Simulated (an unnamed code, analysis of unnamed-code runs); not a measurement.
Records of electronic-structure calculations.

### Spin states of V_Li in LiTaF6 (R-3)

The cell holds 63 atoms: 7 Li, 8 Ta and 48 F. Cell: a = 11.134 Å, b = 11.134 Å, c = 11.134 Å, α = 60.0°, β = 60.0°, γ = 60.0°. It derives from LiTaF6 (space group R-3). Nearest the centre at fractional (0.250, 0.750, 0.750): F26 at 2.06 Å, F31 at 2.06 Å, F27 at 2.06 Å, F29 at 2.07 Å, F30 at 2.07 Å, F28 at 2.07 Å, Ta49 at 3.93 Å, Ta18 at 3.93 Å.

| Item | Value |
| --- | --- |
| method | plane-wave PAW DFT, PBEsol; single point of a defect supercell from a chosen pattern of moments, total moment held (and 1 further level or step) |
| program | unnamed code and analysis of the unnamed code runs 0.2.0 |
| settings of one run | cutoff 420 eV, 1×1×1 k-mesh, smearing width 0.01 eV, host energy dense -1852.67 eV/atom, host miss at planned k 0.00193862 eV/atom, planned k 1x1x1 Gamma-centred, pattern (0, 0, 1, 0), neighbours (25, 30, 26, 28), cell from the host's, relaxed in a run of its own |
| cost | 6 runs, 4.6 min in all on 4 threads of Arm Neoverse V1, shared host (the runs of this entry) |
| notes | The run is spin-polarised, with a total moment of 1.00 μB a cell (absolute 1.15). One k-point samples the zone, so gaps and level spacings can miss the band edges. Limits: sampling at the zone centre alone can move energies of charged and open-shell states by tenths of an eV or more in cells of this size; PBEsol makes the gap too small and tends to spread out bound carriers; spin–orbit coupling, which can matter with heavy atoms, is left out. |
| lowest total moment (PBEsol) | 1 μB |
| next total moment (PBEsol) | 3 μB, 6.357 eV higher |

Under PBEsol the 6 starts end in 2 distinct energies; a total of 1 μB lies lowest, 6.357 eV under 3 μB. In the lowest state the spheres of these neighbours hold 0.20 of the 1 μB, so most of the spin lies outside them or farther off.

[Hosts, paths, dates, database ids (printed as entryN), source tags and the programs' standing remarks are cut or masked in the printed files.]
